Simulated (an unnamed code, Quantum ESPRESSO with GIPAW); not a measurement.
## Shieldings and field gradients in CaCl2

Wanted: NMR shieldings and quadrupolar couplings for each site of CaCl2.

Calculated with Quantum ESPRESSO with GIPAW 8.0dev (patched build); DFT, PBE, plane-wave PAW (pslibrary 1.0.0 recipes), scalar-relativistic, GIPAW; a patched development version of the program.

### 1. The starting structure

It takes space group P4_2/mnm (No. 136, tetragonal). The conventional cell has a = 6.405 Å, b = 6.405 Å, c = 4.184 Å, α = 90.00°, β = 90.00°, γ = 90.00°. Nearest to Ca lie 6 Cl at 2.75 Å. Nearest to Cl lie 3 Ca at 2.75 Å. Farther neighbours and most contacts between anions are not listed.

The cell is a computed entry of the Materials Project; it need not be the form that is stable at ambient conditions.

### 2. Self-consistent run

The shielding is a linear response of the occupied states, which this run provides. It is converged far beyond what an energy needs, since the response uses the wavefunctions themselves. No empty states are asked for: the response is solved without them. The mesh has a spacing of 0.38 Å⁻¹ at most. The PAW files were made with ld1.x from the pslibrary 1.0.0 recipes, with GIPAW reconstruction switched on.

The input, scf.in:

```
&control
  calculation = 'scf'
  prefix = 'x'
  outdir = './tmp/'
  pseudo_dir = './'
/
&system
  ibrav = 0
  nat = 6
  ntyp = 2
  ecutwfc = 55
  ecutrho = 330
  nbnd = 24
/
&electrons
  conv_thr = 1.0d-10
  mixing_beta = 0.7
  electron_maxstep = 100
/
ATOMIC_SPECIES
  Ca 40.078 Ca.pbe-spn-kjpaw_psl.1.0.0-gipaw.UPF
  Cl 35.450 Cl.pbe-n-kjpaw_psl.1.0.0-gipaw.UPF
CELL_PARAMETERS angstrom
  6.40523845 0.00000000 0.00000000
  0.00000000 6.40523845 0.00000000
  0.00000000 0.00000000 4.18432545
ATOMIC_POSITIONS crystal
  Ca 0.00000000 0.00000000 0.00000000
  Ca 0.50000000 0.50000000 0.50000000
  Cl 0.19679613 0.80320387 0.50000000
  Cl 0.30320387 0.30320387 0.00000000
  Cl 0.80320387 0.19679613 0.50000000
  Cl 0.69679613 0.69679613 0.00000000
K_POINTS automatic
  3 3 4 1 1 1
```

The run is started by

```sh
$ mpirun -np 2 pw.x -nk 2 -in scf.in > scf.out
```

Log:

```text
using ibrav=0 with symmetry is DISCOURAGED, use correct ibrav instead

     bravais-lattice index     =            0
     lattice parameter (alat)  =      12.1041  a.u.
     unit-cell volume          =    1158.4910 (a.u.)^3
     number of atoms/cell      =            6
     number of atomic types    =            2
     number of electrons       =        48.00
     number of Kohn-Sham states=           24
     kinetic-energy cutoff     =      55.0000  Ry
     charge density cutoff     =     330.0000  Ry
     scf convergence threshold =      1.0E-10
     mixing beta               =       0.7000
     number of iterations used =            8  plain     mixing
     Exchange-correlation= SLA-PW-PBX-PBC
                           (   1   4   3   4   0   0   0)
[...]
Ca               10.00    40.07800     Ca( 1.00)
     Cl                7.00    35.45000     Cl( 1.00)

     16 Sym. Ops., with inversion, found ( 8 have fractional translation)
[...]
number of k points=     6
[...]
Dense  grid:   117269 G-vectors     FFT dimensions: (  72,  72,  48)

     Smooth grid:    63805 G-vectors     FFT dimensions: (  60,  60,  40)

     Check: negative core charge=   -0.000001

     Initial potential from superposition of free atoms

     starting charge      47.9903, renormalised to      48.0000
     Starting wfcs are   32 randomized atomic wfcs

     Self-consistent Calculation

     iteration #  1     ecut=    55.00 Ry     beta= 0.70
     Davidson diagonalization with overlap
     ethr =  1.00E-02,  avg # of iterations =  1.8

     Threshold (ethr) on eigenvalues was too large:
     Diagonalizing with lowered threshold

     Davidson diagonalization with overlap
     ethr =  4.89E-04,  avg # of iterations =  5.3

     total energy              =    -585.33459135 Ry
     estimated scf accuracy    <       0.17774129 Ry

     iteration #  2     ecut=    55.00 Ry     beta= 0.70
     Davidson diagonalization with overlap
     ethr =  3.70E-04,  avg # of iterations =  5.0

     total energy              =    -585.40943308 Ry
     estimated scf accuracy    <       0.04923263 Ry

     iteration #  3     ecut=    55.00 Ry     beta= 0.70
[...]
total energy              =    -585.41535950 Ry
     estimated scf accuracy    <       0.00382263 Ry

[...]
total energy              =    -585.42148715 Ry
[...]
iteration # 25     ecut=    55.00 Ry     beta= 0.70
     Davidson diagonalization with overlap
     ethr =  2.58E-13,  avg # of iterations =  1.8

     total energy              =    -585.42148715 Ry
     estimated scf accuracy    <          1.4E-10 Ry

     iteration # 26     ecut=    55.00 Ry     beta= 0.70
     Davidson diagonalization with overlap
     ethr =  2.58E-13,  avg # of iterations =  4.7

     End of self-consistent calculation
     [one-electron energies left out]

!    total energy              =    -585.42148715 Ry
     total all-electron energy =     -6414.637850 Ry
     estimated scf accuracy    <          7.4E-13 Ry

     The total energy is the sum of the following terms:
     one-electron contribution =    -103.04091472 Ry
     hartree contribution      =      68.08836917 Ry
     xc contribution           =     -67.86056552 Ry
     ewald contribution        =    -180.86148457 Ry
     one-center paw contrib.   =    -301.74689151 Ry

     convergence has been achieved in  26 iterations
[...]
JOB DONE.
```

It converged in 26 cycles to an estimated accuracy of 7e-13 Ry, on 6 irreducible k-points.

### 3. Magnetic response

The job finds the current that a weak uniform field induces (applied as a long wave, q_gipaw) and the field that this current makes at each nucleus. On atoms with p or d valence electrons much of the paramagnetic part arises close to the nucleus, where the PAW partial waves rebuild the true states. pawproj makes the reconstruction use the PAW data sets' own projectors.

The input, nmr.in:

```
&inputgipaw
  job = 'nmr'
  prefix = 'x'
  tmp_dir = './tmp/'
  restart_mode = 'from_scratch'
  verbosity = 'low'
  q_gipaw = 0.01
  spline_ps = .true.
  conv_threshold = 1.0d-14
  use_nmr_macroscopic_shape = .true.
  pawproj(1) = .true.
  pawproj(2) = .true.
/
```

The run is started by

```sh
$ mpirun -np 2 gipaw.x -nk 2 -in nmr.in > nmr.out
```

Log:

```text
[banner, memory and clock lines left out]
[a note of our patched build left out]

     Parallelizing q-star over 1 images

     IMPORTANT: XC functional enforced from input :
     Exchange-correlation= PBE
                           (   1   4   3   4   0   0   0)
     Any further DFT definition will be discarded
     Please, verify this is what you really want

     Check: negative core charge=   -0.000001
[...]
projs nearly linearly dependent: l=0  n1,n2= 1, 2  s=  0.99170024
[...]
alpha_pv=     76.7465 eV

     spline_ps is .false., expect some extrapolation errors

     q-space interpolation up to    66.00 Rydberg

     GIPAW job: nmr
     NMR macroscopic correction: yes
             0.6667          0.0000          0.0000
             0.0000          0.6667          0.0000
             0.0000          0.0000          0.6667
[...]
Computing the magnetic susceptibility     isolve=0    ethr=  0.1000E-13
     Starting from scratch
     k-point #    1 of     3      pool #  1
[...]
End of magnetic susceptibility calculation

     f-sum rule (1st term):
           -51.5104          0.0000          0.0000
             0.0000        -51.5104          0.0000
             0.0000          0.0000        -51.4919

     f-sum rule (2nd term):
            -1.1378          0.0000          0.0000
             0.0000         -1.1378          0.0000
             0.0000          0.0000         -1.1383

     f-sum rule (should be   -52.6493):
           -52.6482          0.0000          0.0000
             0.0000        -52.6482          0.0000
             0.0000          0.0000        -52.6303

[... susceptibilities left out ...]
     Contributions to the NMR chemical shifts: -------------------------------

     Macroscopic shape contribution in ppm:                    8.39
             8.3464         -0.0000         -0.0000
            -0.0000          8.3464         -0.0000
            -0.0000         -0.0000          8.4697

     Core contribution in ppm:

     Atom  1  Ca  pos: (  0.000000  0.000000  0.000000)  core sigma:        1265.05
     Atom  2  Ca  pos: (  0.500000  0.500000  0.326633)  core sigma:        1265.05
     Atom  3  Cl  pos: (  0.196796  0.803204  0.326633)  core sigma:        1050.85
     Atom  4  Cl  pos: (  0.303204  0.303204  0.000000)  core sigma:        1050.85
     Atom  5  Cl  pos: (  0.803204  0.196796  0.326633)  core sigma:        1050.85
     Atom  6  Cl  pos: (  0.696796  0.696796  0.000000)  core sigma:        1050.85

     Bare contribution in ppm:

     Atom  1  Ca  pos: (  0.000000  0.000000  0.000000)  bare sigma:          88.29
[...]
Atom  2  Ca  pos: (  0.500000  0.500000  0.326633)  bare sigma:          88.29
[...]
Atom  3  Cl  pos: (  0.196796  0.803204  0.326633)  bare sigma:          66.10
[...]
Atom  4  Cl  pos: (  0.303204  0.303204  0.000000)  bare sigma:          66.10
[...]
Atom  5  Cl  pos: (  0.803204  0.196796  0.326633)  bare sigma:          66.10
[...]
Atom  6  Cl  pos: (  0.696796  0.696796  0.000000)  bare sigma:          66.10
[...]
Diamagnetic contribution in ppm:

     Atom  1  Ca  pos: (  0.000000  0.000000  0.000000)  dia sigma:          -4.22
[...]
Atom  2  Ca  pos: (  0.500000  0.500000  0.326633)  dia sigma:          -4.22
[...]
Atom  3  Cl  pos: (  0.196796  0.803204  0.326633)  dia sigma:          -8.14
[...]
Atom  4  Cl  pos: (  0.303204  0.303204  0.000000)  dia sigma:          -8.14
[...]
Atom  5  Cl  pos: (  0.803204  0.196796  0.326633)  dia sigma:          -8.14
[...]
Atom  6  Cl  pos: (  0.696796  0.696796  0.000000)  dia sigma:          -8.14
[...]
Paramagnetic contribution in ppm:

     Atom  1  Ca  pos: (  0.000000  0.000000  0.000000)  para sigma:        -582.47
[...]
Atom  2  Ca  pos: (  0.500000  0.500000  0.326633)  para sigma:        -582.47
[...]
Atom  3  Cl  pos: (  0.196796  0.803204  0.326633)  para sigma:        -505.78
[...]
Atom  4  Cl  pos: (  0.303204  0.303204  0.000000)  para sigma:        -505.78
[...]
Atom  5  Cl  pos: (  0.803204  0.196796  0.326633)  para sigma:        -505.78
[...]
Atom  6  Cl  pos: (  0.696796  0.696796  0.000000)  para sigma:        -505.78
[...]
Paramagnetic US occ-occ contribution in ppm:

     Atom  1  Ca  pos: (  0.000000  0.000000  0.000000)  para_oo sigma:          -1.17
[...]
Atom  2  Ca  pos: (  0.500000  0.500000  0.326633)  para_oo sigma:          -1.17
[...]
Atom  3  Cl  pos: (  0.196796  0.803204  0.326633)  para_oo sigma:           1.57
[...]
Atom  4  Cl  pos: (  0.303204  0.303204  0.000000)  para_oo sigma:           1.57
[...]
Atom  5  Cl  pos: (  0.803204  0.196796  0.326633)  para_oo sigma:           1.57
[...]
Atom  6  Cl  pos: (  0.696796  0.696796  0.000000)  para_oo sigma:           1.57
[...]
Paramagnetic US L_R Q_R contribution in ppm:

     Atom  1  Ca  pos: (  0.000000  0.000000  0.000000)  para_lq sigma:         279.23
[...]
Atom  2  Ca  pos: (  0.500000  0.500000  0.326633)  para_lq sigma:         279.23
[...]
Atom  3  Cl  pos: (  0.196796  0.803204  0.326633)  para_lq sigma:         148.47
[...]
Atom  4  Cl  pos: (  0.303204  0.303204  0.000000)  para_lq sigma:         148.47
[...]
Atom  5  Cl  pos: (  0.803204  0.196796  0.326633)  para_lq sigma:         148.47
[...]
Atom  6  Cl  pos: (  0.696796  0.696796  0.000000)  para_lq sigma:         148.47
[...]
Total NMR chemical shifts in ppm: ---------------------------------------
     (adopting the Simpson convention for anisotropy and asymmetry)-----------

     Atom  1  Ca  pos: (  0.000000  0.000000  0.000000)  Total sigma:        1053.10
          1046.3733         17.2421         -0.0000
            17.2421       1046.3733          0.0000
            -0.0000          0.0000       1066.5519

     Ca      1    anisotropy:    -35.95    eta:    0.1225
[...]
Atom  2  Ca  pos: (  0.500000  0.500000  0.326633)  Total sigma:        1053.10
[... its tensor is left out ...]
     Atom  3  Cl  pos: (  0.196796  0.803204  0.326633)  Total sigma:         761.45
           763.0180        -95.3922          0.0000
           -95.3922        763.0180         -0.0000
             0.0000         -0.0000        758.3182

     Cl      3    anisotropy:    145.44    eta:    0.9354
[...]
Atom  4  Cl  pos: (  0.303204  0.303204  0.000000)  Total sigma:         761.45
[... its tensor is left out ...]
     Atom  5  Cl  pos: (  0.803204  0.196796  0.326633)  Total sigma:         761.45
[... its tensor is left out ...]
     Atom  6  Cl  pos: (  0.696796  0.696796  0.000000)  Total sigma:         761.45
[... its tensor is left out ...]
```

The f-sum rule is met to 0.019 of 52.6 (0.04 %). Converged shieldings require that this miss be small, but a small miss does not prove them.

From the symmetric part of each tensor, with principal values σ11 ≤ σ22 ≤ σ33: σ_iso is their mean, the span is σ33 − σ11 and the skew 3(σ_iso − σ22)/span. (gipaw.x prints an anisotropy in another convention.)

| site | atom no. | atoms in cell | σ_iso (ppm) | span (ppm) | skew |
| --- | --- | --- | --- | --- | --- |
| Ca | 1 | 2 | 1045 | 37 | -0.85 |
| Cl | 3 | 4 | 753.1 | 190.8 | 0.05 |

The printed totals hold a macroscopic shape term of 8.4 ppm, which is taken off the shieldings here and below (some reference lines add a sphere's term back, as they say). It is the term of a spherical sample, from the valence susceptibility, a rough estimate, since the susceptibility converges slowly and lacks part of the PAW terms. Differences within the crystal don't depend on it, but shieldings of different compounds can't be compared to better than a few ppm without it.

In this run the largest span is that of Cl (site symmetry m2m), with principal values 659.3, 749.8 and 850.1 ppm.

### 4. Electric field gradients

43Ca and 35Cl have a quadrupole moment, which couples to the field gradient and broadens the lines. The gradient is a property of the ground-state density and needs no response; it is taken from a second code that counts the whole PAW charge. C_Q = eQV_zz/h, with Q = -0.0408 barn for 43Ca, -0.08112 barn for 35Cl.

This step: DFT, PBE, plane-wave PAW, default files (PAW set soft_2), scalar-relativistic, field gradients (unnamed code), on the same atoms.

The gradients were asked for in a first single point on this cell, whose log ends:

```text
[... set-up, SCF cycles and energies left out ...]
--- PAW observables at the nuclei: V_zz in 10²¹ V/m², potentials from the cell's mean, atoms counted from 1 ---
  atom   1  Ca V_zz =    -0.770372   η = 0.9313   by run symmetry: allowed   C_q = +0.7600 MHz
  atom   2  Ca V_zz =    -0.770372   η = 0.9313   by run symmetry: allowed   C_q = +0.7600 MHz
  atom   3  Cl V_zz =    -5.336735   η = 0.4550   by run symmetry: allowed   C_q = +10.4679 MHz
  atom   4  Cl V_zz =    -5.336735   η = 0.4550   by run symmetry: allowed   C_q = +10.4679 MHz
  atom   5  Cl V_zz =    -5.336735   η = 0.4550   by run symmetry: allowed   C_q = +10.4679 MHz
  atom   6  Cl V_zz =    -5.336735   η = 0.4550   by run symmetry: allowed   C_q = +10.4679 MHz
[the lines on potentials at the nuclei are left out]
```

It took 1.7 s on 2 threads of Arm Neoverse V2, shared host; peak memory 0.4 GiB; 3.2 s of CPU time.

The same from gipaw.x, job efg, which warns that it leaves out the neighbours' augmentation charge. V_zz in 10²¹ V/m²:

| site | unnamed code | gipaw.x | η_Q, first | η_Q, second |
| --- | --- | --- | --- | --- |
| Ca | -0.770 | -0.848 | 0.93 | 0.90 |
| Cl | -5.337 | -5.132 | 0.46 | 0.44 |

Among gradients over 0.05 the ratio is farthest from one on Ca, by 10 %; the first column is used below.

Among nuclei of half-integer spin the second-order effect is largest for 35Cl on Cl (spin 3/2, C_Q 10.47 MHz): at 9.4 T it moves the centre of gravity of the MAS line by -1900 ppm from δ_iso, and by a quarter of that at twice the field, by δ_Q = −(3/40)(C_Q/ν0)²(1 + η²/3)[I(I+1) − 3/4]/[I²(2I−1)²] × 10⁶ ppm with ν0 = 39.3 MHz. A line so broad is out of reach of MAS and is recorded static.

### 5. NMR parameters by site

Covalently bonded atoms count as neighbours within 1.18 times the sum of their radii. Otherwise a cation's neighbours lie within 1.2 times its shortest bond (1.3 for large cations, each anion's radius taken off where they differ), and an anion's are the cations that count it.

| site | atom no. | atoms in cell | surroundings | bonds (Å) | σ_iso (ppm) | C_Q (MHz) | η_Q |
| --- | --- | --- | --- | --- | --- | --- | --- |
| Ca | 1 | 2 | CaCl6 | 2.748 | 1045 | 0.76 | 0.93 |
| Cl | 3 | 4 | bound to Ca3 | 2.748 | 753.1 | 10.47 | 0.46 |

Simulated spectrum: 35Cl static powder, 20 T (83.5 MHz), central transition to second order, lines broadened by 58 ppm; the axis counts ppm from the isotropic position of Cl, as −Δσ; rigid lattice, with dipolar and J couplings and satellite transitions left out.

(offset (ppm), intensity): (1325, 0.00), (1214, 0.00), (1103, 0.00), (992, 0.10), (890, 0.31), (779, 0.35), (668, 0.39), (566, 0.46), (455, 0.79), (421, 1.00), (344, 0.69), (242, 0.56), (131, 0.60), (20, 0.59), (-90, 0.58), (-193, 0.59), (-304, 0.60), (-414, 0.62), (-517, 0.68), (-628, 0.87), (-662, 0.94), (-738, 0.73), (-841, 0.61), (-952, 0.55), (-1062, 0.51), (-1173, 0.46), (-1276, 0.44), (-1386, 0.42), (-1497, 0.39), (-1600, 0.38), (-1710, 0.36), (-1821, 0.34), (-1924, 0.07), (-2034, 0.00), (-2145, 0.00), (-2247, 0.00)

Most prominent maxima (ppm: height): 421: 1.00, -662: 0.94.

### 6. What the settings change

Each row names what was changed: another q tests the long-wave limit; another functional shows how far the paramagnetic term hangs on the exchange-correlation form; another cutoff tests the basis.

Changes of σ_iso (ppm) against the run above (PBE, cutoffs 55 and 330 Ry, mesh 3×3×4).

| run | f-sum miss | Ca | Cl |
| --- | --- | --- | --- |
| q_gipaw 0.003 | 0.019 | -0.0 | +0.0 |
| revPBE | 0.016 | +13.0 | +20.7 |
| cutoffs 45 and 280 Ry (coarse on purpose) | 0.021 | -8.7 | +0.3 |

The largest move is +20.7 ppm, on Cl, from revPBE.

### 7. A run with a fault

For contrast, the same job on a spoilt input.

nmr.in, as its differences from that of step 3:

```diff
@@ -1,3 +1,3 @@
 &inputgipaw
-  job = 'nmr'
+  job = 'cs'
   prefix = 'x'
```

Log:

```text
[a note of our patched build left out]

     Parallelizing q-star over 1 images

     IMPORTANT: XC functional enforced from input :
     Exchange-correlation= PBE
                           (   1   4   3   4   0   0   0)
     Any further DFT definition will be discarded
     Please, verify this is what you really want

     Check: negative core charge=   -0.000001
[...]
projs nearly linearly dependent: l=0  n1,n2= 1, 2  s=  0.99170024
[...]
alpha_pv=     76.7465 eV

     spline_ps is .false., expect some extrapolation errors

     q-space interpolation up to    66.00 Rydberg

     GIPAW job: cs

     Error in routine gipaw_main:
     wrong or undefined job in input

     stopping ...
```

The program stopped with an error: Error in routine gipaw_main: wrong or undefined job in input. The fault: an unknown job. 

### 8. What came out

- 43Ca shielding without shape term: 1045 ppm
- 43Ca size of C_Q: 0.76 MHz
- 35Cl shielding without shape term: 753.1 ppm
- 35Cl size of C_Q: 10.47 MHz

What this shows: 43Ca has one site (CaCl6), with isotropic shielding 1045 ppm (shape term left out) and C_Q 0.76 MHz. A shift needs a reference, δ = σ_ref − σ, fixed on measured compounds; for 43Ca of this kind at this level too few were at hand, or they scattered too widely about a line, so none is given. A finer mesh and a higher cutoff were not carried through on these files. The cheaper run with cutoffs 45 and 280 Ry is off by 8.7 ppm on Ca. The largest change with the functional is 20.7 ppm in absolute shielding; part of that drops out once each functional has its own reference line. This build of gipaw.x prints that it is not audited and that its numbers are no references by themselves. It also reports spline_ps as false although the input sets it; why was not traced.

[Banner, clock, file and message-heading lines were taken out of the pw.x and gipaw.x logs.]

[Logs are printed without paths, hosts, clocks, repeated set-up lines and the standing remarks that a program may print on its own settings, such as how far it seeks lower states.]

[Hosts, paths, dates, database ids (printed as entryN), source tags and the programs' standing remarks are cut or masked in the printed files.]

[Where no reference line passes its bar on scatter, no shift is given, so a measured shift of this compound may stand uncompared.]
